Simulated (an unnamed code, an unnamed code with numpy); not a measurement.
# InP: pressure against V/V0, fitted and tested on a withheld row

The database entry behind the starting cell differs from later determinations by our own check (0.1 to 0.3 % short, probably kX units), so it need not match the best structure at ambient conditions.

System: InP, 1 In and 1 P in the cell, space group F-43m. Cell as run: a = 4.144, b = 4.144, c = 4.144 Å, angles 60.0, 60.0, 60.0°, 2 atoms. From the study “InP: band edges against volume”.

Method: DFT LDA, scalar-relativistic, plane waves, PAW (unnamed code). Settings shared by all rows: cutoff 420 eV, 10×10×10 k-mesh, Gaussian occupations. A parabola through the 4 points from -4.5 to 3.5 GPa with the conduction minimum at Γ gives a gap of 0.58 eV and a slope of 78 meV/GPa at zero pressure. Semilocal functionals usually give gaps that are too small, and light masses that are too light along with them. Spin–orbit coupling is left out, which can shift and split bands of the heavier elements.

Results; the value marked ? is withheld:

| V/V0 | pressure (GPa) |
| --- | --- |
| 0.85 | 14.38 |
| 0.9 | 7.65 |
| 0.94 | ? |
| 0.97 | 0.95 |
| 1.03 | -3.00 |
| 1.06 | -4.52 |

Fit the rows given and predict the pressure at V/V0 = 0.94.

**Law.** The bulk modulus is B = −dP/d ln V, and it changes with volume, so the pressure is fitted as a parabola in u = ln(V/0.97). In symbols, P = c0 + c1 u + c2 u², with pressure in GPa.

**Fit.** Least squares on 5 rows gives c0 = 0.90898, c1 = -77.1533 and c2 = 186.058.

| V/V0 | u | computed | fit | computed − fit |
| --- | --- | --- | --- | --- |
| 0.85 | -0.13206 | 14.38 | 14.343 | 0.037 |
| 0.9 | -0.074901 | 7.65 | 7.732 | -0.082 |
| 0.97 | 0 | 0.95 | 0.909 | 0.041 |
| 1.03 | 0.060018 | -3.00 | -3.051 | 0.051 |
| 1.06 | 0.088728 | -4.52 | -4.472 | -0.048 |

At V = 0.97, where u = 0, the slope gives B = −dP/d ln V = 77.2 GPa. The fit crosses zero pressure at u = 0.0121, V = 0.9818.

**Prediction.** At V/V0 = 0.94, u = -0.031416, so the law predicts 3.516 GPa. The computed value is 3.50 GPa, 0.016 below the prediction (0.5 % of it). The row lies between fitted rows, so this is an interpolation. The miss is smaller than the rms residual of the fit, 0.054.

Measured cost of this study's runs, whether or not they are used above (unnamed code, LDA, InP, 2 atoms, cutoff 420 eV), all on 4 threads of Intel Xeon 6975P-C (Granite Rapids), shared host:

| run | k-mesh | dense mesh | runs | wall time |
| --- | --- | --- | --- | --- |
| SCF | 6×6×6 | – | 1 | 1.6 s |
| SCF | 10×10×10 | – | 7 | 0.5 to 0.67 s each |
| SCF, dense-mesh levels and bands, from a saved state | 10×10×10 | 14×14×14 | 5 | 1.3 s each |
| SCF and states at listed k-points, from a saved state | 10×10×10 | – | 6 | 1.2 to 1.7 s each |
| SCF, dense-mesh levels and bands, from a saved state | 10×10×10 | 16×16×16 | 1 | 1.4 s |

[Hosts, paths, dates, database ids (printed as entryN), source tags and the programs' standing remarks are cut or masked in the printed files.]
